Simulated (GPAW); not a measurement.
**BeTe: what the settings do to the optical spectrum**

How far do the settings move the optical read-outs of BeTe? The cell comes from an older database entry, whose edges can differ from later determinations, mostly by under a per cent.

Method: DFT, RPBE, plane-wave PAW (GPAW data sets), scalar-relativistic, RPA, optical limit, in GPAW 26.7.0.

The database entry behind the starting cell differs from later determinations by our own check (an axis about 1.5 % short against later determinations), so it need not match the best structure at ambient conditions.

## (1) Starting point

Symmetry: F-43m, No. 216, cubic system. The conventional cell has a = 5.540 Å, b = 5.540 Å, c = 5.540 Å, α = 90.00°, β = 90.00°, γ = 90.00°. Nearest to Te lie 4 Be at 2.40 Å. Nearest to Be lie 4 Te at 2.40 Å. Farther neighbours and most contacts between anions are not listed.

## (2) Ground state

The self-consistent density comes first; it also tells whether there is a gap, which decides the occupations and the need for a Drude term.

This step: DFT, RPBE, plane-wave PAW (GPAW data sets), scalar-relativistic, ground state (GPAW 26.7.0).

gs.py

```python
from ase import Atoms
from ase.dft.bandgap import bandgap
from gpaw import GPAW, PW, FermiDirac

atoms = Atoms(['Te', 'Be'],
              cell=[[0.000000000000, 2.770000000000, 2.770000000000],
                    [2.770000000000, 0.000000000000, 2.770000000000],
                    [2.770000000000, 2.770000000000, 0.000000000000]],
              scaled_positions=[[0.750000000000, 0.750000000000, 0.750000000000],
                                [0.000000000000, 0.000000000000, 0.000000000000]],
              pbc=[True, True, True])
atoms.calc = GPAW(mode=PW(400), xc='RPBE', kpts={'size': (7, 7, 7), 'gamma': True},
                  occupations=FermiDirac(0.05), maxiter=150, txt='gs.txt')
print('energy (eV)', atoms.get_potential_energy())
print('Fermi level (eV)', atoms.calc.get_fermi_level())
print('valence electrons', atoms.calc.get_number_of_electrons())
print('gap (eV)', bandgap(atoms.calc, output=None)[0])
print('direct gap (eV)', bandgap(atoms.calc, direct=True, output=None)[0])
atoms.calc.write('gs.gpw')
```

Started as:

```console
OMP_NUM_THREADS=1 python gs.py
```

Numbers of over 12 decimals in the logs are rounded to 6 here.

What it wrote:

```text
__  _  _
 | _ |_)|_||  |
 |__||  | ||/\| - 26.7.0

Versions:
  Python: 3.12.14
  ASE:    3.29.0
  Numpy:  2.5.5
  Scipy:  1.18.1
  Libxc:  7.0.0

Input parameters:
  mode=PW(ecut=400.0),
  kpts=MonkhorstPack(size=(7, 7, 7), gamma=True),
  maxiter=150,
  occupations=Occupations(name='fermi-dirac', width=0.05, fixmagmom=False),
  xc=XC(name='RPBE')

Diagonalizing LCAO Hamiltonian
Converting LCAO to pw mode

[...]
|          6 |         9.263 |     0.000 |
|          7 |         9.952 |     0.000 |

Gap: 1.995 eV
Transition (v -> c):
  (s=0, k=0, n=3, [0.00, 0.00, 0.00]) -> (s=0, k=16, n=4, [0.43, 0.43, 0.00])
Direct/indirect transitions are different
Direct gap: 3.606 eV
Transition at: (s=0, k=0, n=3, [0.00, 0.00, 0.00])

--- standard output ---
energy (eV) -6.940017
Fermi level (eV) 6.608706
valence electrons 8.0
gap (eV) 1.995172
direct gap (eV) 3.606394
[key lines of the parts left out:]
Converged in 9 steps
Free energy:      -6.940017
dipole moment: (-0.404984, -0.404984, -0.404984)  # |e|*Ang
```

The job ended after 2.8 s (1 thread of Arm Neoverse V2, shared host; peak memory 0.12 GiB).

Read-outs, printed or worked out from the files:

| Quantity | Value |
| --- | --- |
| energy | -6.940 eV |
| Fermi energy | 6.609 eV |
| gap on the k-mesh | 1.995 eV |
| direct gap on the mesh | 3.606 eV |
| electrons | 8 |

There is a gap, 2.00 eV on this mesh (points off the mesh can give less), so no carriers' term is needed.

## (3) Bands for the response

At the fixed density, many empty bands are solved on the mesh of the response, since the spectrum sums over them.

This step: DFT, RPBE, plane-wave PAW (GPAW data sets), scalar-relativistic, bands at fixed density (GPAW 26.7.0).

nscf.py

```python
from ase.dft.bandgap import bandgap
from gpaw import GPAW, FermiDirac

calc = GPAW('gs.gpw').fixed_density(kpts={'size': (16, 16, 16), 'gamma': True}, nbands=33, convergence={'bands': 27},
                                    occupations=FermiDirac(0.001), txt='nscf.txt')
print('gap (eV)', bandgap(calc, output=None)[0])
print('direct gap (eV)', bandgap(calc, direct=True, output=None)[0])
print('top band over the Fermi level (eV)', min(calc.get_eigenvalues(kpt=k)[26] for k in range(len(calc.get_ibz_k_points()))) - calc.get_fermi_level())
calc.write('full.gpw', mode='all')
```

Started as:

```console
OMP_NUM_THREADS=1 python nscf.py
```

What it wrote:

```text
Diagonalizing LCAO Hamiltonian
Converting LCAO to pw mode
convergence criteria:
- Maximum integral of absolute [eigenst]ate change: 4e-08 eV^2 / valence electron
maximum number of iterations: 150

SCF iterations
|iter     |      energy | eigst |  dens |
|iter:   1||             | +3.48 |       |
|iter:   2||             | +1.96 |       |
|iter:   3||             | +0.02 |       |
[...]
|iter:   8||             | -5.96 |       |
|iter:   9||             | -6.96 |       |
|iter:  10||             | -7.49c|       |
SCF steps: 10
  __  _  _
 | _ |_)|_||  |
 |__||  | ||/\| - 26.7.0

Versions:
  Python: 3.12.14
  ASE:    3.29.0
  Numpy:  2.5.5
  Scipy:  1.18.1
  Libxc:  7.0.0

Input parameters:
  mode=PW(ecut=400.0),
  convergence={'bands': 27},
  gpts=array([20, 20, 20]),
  kpts=MonkhorstPack(size=(16, 16, 16), gamma=True),
  maxiter=150,
  nbands=33,
  occupations=Occupations(name='fermi-dirac', width=0.001, fixmagmom=False),
  parallel={},
  xc=XC(name='RPBE')

--- standard output ---
gap (eV) 1.939781
direct gap (eV) 3.606394
top band over the Fermi level (eV) 27.471599
```

Run time: 51 s. Hardware: 1 thread; peak memory 0.21 GiB.

Read-outs, printed or worked out from the files:

| Property | Result |
| --- | --- |
| gap on the k-mesh | 1.940 eV |

## (4) Dielectric function, RPA

Transitions between filled and empty bands, summed over the zone, give the optical response, so mesh, band count and broadening shape it.

The induced potential is part of this response.

This step: DFT, RPBE, plane-wave PAW (GPAW data sets), scalar-relativistic, RPA, optical limit (GPAW 26.7.0).

df.py

```python
from gpaw.response.df import DielectricFunction

df = DielectricFunction('full.gpw', frequencies={'type': 'nonlinear', 'domega0': 0.03, 'omega2': 8},
                        ecut=50,
                        eta=0.1,
                        nbands=27,
                        txt='df.txt')
for direction in ['x']:
    df.get_dielectric_function(xc='RPA', direction=direction, filename=f'df_{direction}.csv')
```

Started as:

```console
OMP_NUM_THREADS=1 python df.py
```

What it wrote:

```text
Using integrator: PointIntegrator
NonLinearFrequencyDescriptor(from 0.000 to 48.339 eV, 461 points)
Nonperiodic BCs:  [False False False]
Using integrator: PointIntegrator
NonLinearFrequencyDescriptor(from 0.000 to 48.339 eV, 461 points)
Nonperiodic BCs:  [False False False]

Calculating chi0 body with:
    Ground state adapter containing:
    Number of spins: 1
    Number of kpoints: 4096
    Number of irreducible kpoints: 145
    Number of completely occupied states: 4
    Number of partially occupied states: 4

    Linear response parametrization:
    q_c: [0.0, 0.0, 0.0]
[...]
Calculating chi0 optical extensions with:
    Ground state adapter containing:
    Number of spins: 1
    Number of kpoints: 4096
    Number of irreducible kpoints: 145
    Number of completely occupied states: 4
    Number of partially occupied states: 4

    Linear response parametrization:
    Number of frequency points: 461
    Planewave cutoff: 50.0
    Number of bands: 27
    Number of planewaves: 27
    Broadening (eta): 0.1
Integrating chi0 head and wings.

Symmetries of q_c:
    Direct symmetries (Uq -> q): 24
    Indirect symmetries (TUq -> q): 24
In total 48 allowed symmetries.

145 groups of equivalent kpoints. 96.4599609375% reduction.

Integral kind: spectral function wings
```

Run time: 5.6 s. Hardware: 1 thread; peak memory 0.19 GiB.

This step gave:

| Quantity | Value |
| --- | --- |
| electronic dielectric constant ε∞, mean over x, y and z (by symmetry where fewer were run) | 6.923 |
| main peak of Im epsilon, first axis | 5.528 eV |

The Im ε, E ∥ x has structure finer than the step of the table below, so its rows give means over 0.5 eV, whole bins alone (the curve runs from 0 to 15.0 eV). Peaks (eV: height): 5.17: 22.8, 5.51: 23.2.

Values under the direct gap are tails of Lorentzian lines. The Im ε, E ∥ x by photon energy; means over each step:

| photon energy (eV) | Im ε, E ∥ x |
| --- | --- |
| 0.5 | 0.0199 |
| 1.0 | 0.0424 |
| 1.5 | 0.0709 |
| 2.0 | 0.112 |
| 2.5 | 0.180 |
| 3.0 | 0.326 |
| 3.5 | 1.14 |
| 4.0 | 4.80 |
| 4.5 | 9.78 |
| 5.0 | 18.2 |
| 5.5 | 18.8 |
| 6.0 | 10.7 |
| 6.5 | 10.1 |
| 7.0 | 6.56 |
| 7.5 | 4.14 |
| 8.0 | 4.04 |
| 8.5 | 3.17 |
| 9.0 | 2.31 |
| 9.5 | 2.19 |
| 10.0 | 1.92 |
| 10.5 | 1.63 |
| 11.0 | 1.26 |
| 11.5 | 1.29 |
| 12.0 | 0.952 |
| 12.5 | 0.949 |
| 13.0 | 0.776 |
| 13.5 | 0.665 |
| 14.0 | 0.695 |
| 14.5 | 0.548 |

## (5) Broadening, 0.5 eV

The broadening is typed; it stands in for lifetimes and for the finite mesh, and it sets peak heights.

Changes to df.py since step 4:

```diff
@@ -4,3 +4,3 @@
                         ecut=50,
-                        eta=0.1,
+                        eta=0.5,
                         nbands=27,
```

Started as:

```console
OMP_NUM_THREADS=1 python df.py
```

What it wrote:

```text
Using integrator: PointIntegrator
NonLinearFrequencyDescriptor(from 0.000 to 48.339 eV, 461 points)
Nonperiodic BCs:  [False False False]
Using integrator: PointIntegrator
NonLinearFrequencyDescriptor(from 0.000 to 48.339 eV, 461 points)
Nonperiodic BCs:  [False False False]

Calculating chi0 body with:
    Ground state adapter containing:
    Number of spins: 1
    Number of kpoints: 4096
    Number of irreducible kpoints: 145
    Number of completely occupied states: 4
    Number of partially occupied states: 4

    Linear response parametrization:
    q_c: [0.0, 0.0, 0.0]
[...]
Calculating chi0 optical extensions with:
    Ground state adapter containing:
    Number of spins: 1
    Number of kpoints: 4096
    Number of irreducible kpoints: 145
    Number of completely occupied states: 4
    Number of partially occupied states: 4

    Linear response parametrization:
    Number of frequency points: 461
    Planewave cutoff: 50.0
    Number of bands: 27
    Number of planewaves: 27
    Broadening (eta): 0.5
Integrating chi0 head and wings.

Symmetries of q_c:
    Direct symmetries (Uq -> q): 24
    Indirect symmetries (TUq -> q): 24
In total 48 allowed symmetries.

145 groups of equivalent kpoints. 96.4599609375% reduction.

Integral kind: spectral function wings
```

Wall time 5.6 s (1 thread); peak memory 0.19 GiB.

This step gave:

- electronic dielectric constant ε∞, mean over x, y and z (by symmetry where fewer were run): 6.877
- main peak of Im epsilon, first axis: 5.318 eV

The Im ε has structure finer than the step of the table below, so its rows give means over 0.5 eV, whole bins alone (the curve runs from 0 to 15.0 eV). Peaks (eV: height): base run 5.17: 22.8, 5.51: 23.2; broadening, 0.5 eV 5.32: 13.7.

The runs together. The Im ε by photon energy; means over each step:

| photon energy (eV) | base run | broadening, 0.5 eV |
| --- | --- | --- |
| 0.5 | 0.0199 | 0.0978 |
| 1.0 | 0.0424 | 0.207 |
| 1.5 | 0.0709 | 0.345 |
| 2.0 | 0.112 | 0.539 |
| 2.5 | 0.180 | 0.849 |
| 3.0 | 0.326 | 1.44 |
| 3.5 | 1.14 | 2.76 |
| 4.0 | 4.80 | 5.36 |
| 4.5 | 9.78 | 8.95 |
| 5.0 | 18.2 | 12.6 |
| 5.5 | 18.8 | 13.2 |
| 6.0 | 10.7 | 10.7 |
| 6.5 | 10.1 | 8.65 |
| 7.0 | 6.56 | 6.65 |
| 7.5 | 4.14 | 4.98 |
| 8.0 | 4.04 | 4.07 |
| 8.5 | 3.17 | 3.36 |
| 9.0 | 2.31 | 2.73 |
| 9.5 | 2.19 | 2.34 |
| 10.0 | 1.92 | 2.04 |
| 10.5 | 1.63 | 1.75 |
| 11.0 | 1.26 | 1.49 |
| 11.5 | 1.29 | 1.32 |
| 12.0 | 0.952 | 1.14 |
| 12.5 | 0.949 | 1.01 |
| 13.0 | 0.776 | 0.889 |
| 13.5 | 0.665 | 0.788 |
| 14.0 | 0.695 | 0.725 |
| 14.5 | 0.548 | 0.648 |

ε∞ goes from 6.92 to 6.88 and the main peak goes from 5.53 to 5.32 eV, at about the same cost with the bands' step included (this step alone took 5.6 s, against 5.6 s).

## (6) Long-range kernel, α = 0.8 with scissors of 1 eV

A model kernel that shifts strength to the edge, as excitons do.

This step: DFT, RPBE, plane-wave PAW (GPAW data sets), scalar-relativistic, linear-response TDDFT with the long-range kernel, α = 0.8, optical limit (GPAW 26.7.0).

df.py

```python
from gpaw.response.df import DielectricFunction

df = DielectricFunction('full.gpw', frequencies={'type': 'nonlinear', 'domega0': 0.03, 'omega2': 8},
                        ecut=50,
                        eta=0.1,
                        nbands=27,
                        eshift=1,
                        txt='df.txt')
for direction in ['x']:
    df.get_dielectric_function(xc='LR0.8', direction=direction, filename=f'df_{direction}.csv')
```

Started as:

```console
OMP_NUM_THREADS=1 python df.py
```

What it wrote:

```text
Using integrator: PointIntegrator
NonLinearFrequencyDescriptor(from 0.000 to 48.339 eV, 461 points)
Nonperiodic BCs:  [False False False]
Using integrator: PointIntegrator
NonLinearFrequencyDescriptor(from 0.000 to 48.339 eV, 461 points)
Nonperiodic BCs:  [False False False]

Calculating chi0 body with:
    Ground state adapter containing:
    Number of spins: 1
    Number of kpoints: 4096
    Number of irreducible kpoints: 145
    Number of completely occupied states: 4
    Number of partially occupied states: 4

    Linear response parametrization:
    q_c: [0.0, 0.0, 0.0]
[...]
Calculating chi0 optical extensions with:
    Ground state adapter containing:
    Number of spins: 1
    Number of kpoints: 4096
    Number of irreducible kpoints: 145
    Number of completely occupied states: 4
    Number of partially occupied states: 4

    Linear response parametrization:
    Number of frequency points: 461
    Planewave cutoff: 50.0
    Number of bands: 27
    Number of planewaves: 27
    Broadening (eta): 0.1
Integrating chi0 head and wings.

Symmetries of q_c:
    Direct symmetries (Uq -> q): 24
    Indirect symmetries (TUq -> q): 24
In total 48 allowed symmetries.

145 groups of equivalent kpoints. 96.4599609375% reduction.

Integral kind: spectral function wings
```

Elapsed: 5.6 s, on 1 thread; peak memory 0.19 GiB.

This step gave:

```
electronic dielectric constant ε∞, mean over x, y and z (by symmetry where fewer were run) : 8.563
main peak of Im epsilon, first axis                                                        : 4.952 eV
```

The Im ε has structure finer than the step of the table below, so its rows give means over 0.5 eV, whole bins alone (the curve runs from 0 to 15.0 eV). Peaks (eV: height): base run 5.17: 22.8, 5.51: 23.2; long-range kernel, α = 0.8 with scissors of 1 eV 4.93: 43.0.

The runs together. Im ε against photon energy; means over each step:

| photon energy (eV) | base run | long-range kernel, α = 0.8 with scissors of 1 eV |
| --- | --- | --- |
| 0.5 | 0.0199 | 0.0261 |
| 1.0 | 0.0424 | 0.0553 |
| 1.5 | 0.0709 | 0.0918 |
| 2.0 | 0.112 | 0.142 |
| 2.5 | 0.180 | 0.221 |
| 3.0 | 0.326 | 0.361 |
| 3.5 | 1.14 | 0.667 |
| 4.0 | 4.80 | 1.67 |
| 4.5 | 9.78 | 14.9 |
| 5.0 | 18.2 | 39.4 |
| 5.5 | 18.8 | 24.6 |
| 6.0 | 10.7 | 12.7 |
| 6.5 | 10.1 | 7.20 |
| 7.0 | 6.56 | 4.95 |
| 7.5 | 4.14 | 4.91 |
| 8.0 | 4.04 | 3.14 |
| 8.5 | 3.17 | 2.31 |
| 9.0 | 2.31 | 2.49 |
| 9.5 | 2.19 | 2.01 |
| 10.0 | 1.92 | 1.53 |
| 10.5 | 1.63 | 1.56 |
| 11.0 | 1.26 | 1.39 |
| 11.5 | 1.29 | 1.19 |
| 12.0 | 0.952 | 0.957 |
| 12.5 | 0.949 | 1.00 |
| 13.0 | 0.776 | 0.746 |
| 13.5 | 0.665 | 0.768 |
| 14.0 | 0.695 | 0.629 |
| 14.5 | 0.548 | 0.558 |

ε∞ goes from 6.92 to 8.56 and the main peak, at 5.53 eV before, now lies at 4.95 eV, at about the same cost with the bands' step included (this step alone took 5.6 s, against 5.6 s). Kernel and scissors change together here, so their effects are mixed.

## (7) Local-field cutoff, 100 eV

Local fields come from the short-wavelength part of the response; the cutoff sets how many plane waves describe it.

This step: DFT, RPBE, plane-wave PAW (GPAW data sets), scalar-relativistic, RPA, optical limit (GPAW 26.7.0).

df.py

```python
from gpaw.response.df import DielectricFunction

df = DielectricFunction('full.gpw', frequencies={'type': 'nonlinear', 'domega0': 0.03, 'omega2': 8},
                        ecut=100,
                        eta=0.1,
                        nbands=27,
                        txt='df.txt')
for direction in ['x']:
    df.get_dielectric_function(xc='RPA', direction=direction, filename=f'df_{direction}.csv')
```

Started as:

```console
OMP_NUM_THREADS=1 python df.py
```

What it wrote:

```text
Using integrator: PointIntegrator
NonLinearFrequencyDescriptor(from 0.000 to 48.339 eV, 461 points)
Nonperiodic BCs:  [False False False]
Using integrator: PointIntegrator
NonLinearFrequencyDescriptor(from 0.000 to 48.339 eV, 461 points)
Nonperiodic BCs:  [False False False]

Calculating chi0 body with:
    Ground state adapter containing:
    Number of spins: 1
    Number of kpoints: 4096
    Number of irreducible kpoints: 145
    Number of completely occupied states: 4
    Number of partially occupied states: 4

    Linear response parametrization:
    q_c: [0.0, 0.0, 0.0]
[...]
Calculating chi0 optical extensions with:
    Ground state adapter containing:
    Number of spins: 1
    Number of kpoints: 4096
    Number of irreducible kpoints: 145
    Number of completely occupied states: 4
    Number of partially occupied states: 4

    Linear response parametrization:
    Number of frequency points: 461
    Planewave cutoff: 100.0
    Number of bands: 27
    Number of planewaves: 113
    Broadening (eta): 0.1
Integrating chi0 head and wings.

Symmetries of q_c:
    Direct symmetries (Uq -> q): 24
    Indirect symmetries (TUq -> q): 24
In total 48 allowed symmetries.

145 groups of equivalent kpoints. 96.4599609375% reduction.

Integral kind: spectral function wings
```

Wall time 8.3 s (1 thread); peak memory 0.44 GiB.

Read-outs, printed or worked out from the files:

```
electronic dielectric constant ε∞, mean over x, y and z (by symmetry where fewer were run) : 6.757
main peak of Im epsilon, first axis                                                        : 5.540 eV
```

The Im ε has structure finer than the step of the table below, so its rows give means over 0.5 eV, whole bins alone (the curve runs from 0 to 15.0 eV). Peaks (eV: height): base run 5.17: 22.8, 5.51: 23.2; local-field cutoff, 100 eV 5.17: 21.6, 5.56: 22.5.

The runs together. Table of Im ε by photon energy; means over each step:

| photon energy (eV) | base run | local-field cutoff, 100 eV |
| --- | --- | --- |
| 0.5 | 0.0199 | 0.0190 |
| 1.0 | 0.0424 | 0.0403 |
| 1.5 | 0.0709 | 0.0672 |
| 2.0 | 0.112 | 0.106 |
| 2.5 | 0.180 | 0.169 |
| 3.0 | 0.326 | 0.305 |
| 3.5 | 1.14 | 1.06 |
| 4.0 | 4.80 | 4.39 |
| 4.5 | 9.78 | 8.86 |
| 5.0 | 18.2 | 16.8 |
| 5.5 | 18.8 | 18.4 |
| 6.0 | 10.7 | 10.7 |
| 6.5 | 10.1 | 10.3 |
| 7.0 | 6.56 | 6.84 |
| 7.5 | 4.14 | 4.29 |
| 8.0 | 4.04 | 4.16 |
| 8.5 | 3.17 | 3.31 |
| 9.0 | 2.31 | 2.41 |
| 9.5 | 2.19 | 2.26 |
| 10.0 | 1.92 | 1.99 |
| 10.5 | 1.63 | 1.69 |
| 11.0 | 1.26 | 1.30 |
| 11.5 | 1.29 | 1.33 |
| 12.0 | 0.952 | 0.993 |
| 12.5 | 0.949 | 0.984 |
| 13.0 | 0.776 | 0.802 |
| 13.5 | 0.665 | 0.683 |
| 14.0 | 0.695 | 0.718 |
| 14.5 | 0.548 | 0.562 |

ε∞ goes from 6.92 to 6.76 and the main peak goes from 5.53 to 5.54 eV, at about the same cost with the bands' step included (this step alone took 8.3 s, against 5.6 s).

[end of part 1 of 2]

[Machine, clock and banner lines and Python warnings are left out of the logs.]

[Logs are printed without paths, hosts, clocks, repeated set-up lines and the standing remarks that a program may print on its own settings, such as how far it seeks lower states.]

[Hosts, paths, dates, database ids (printed as entryN), source tags and the programs' standing remarks are cut or masked in the printed files.]
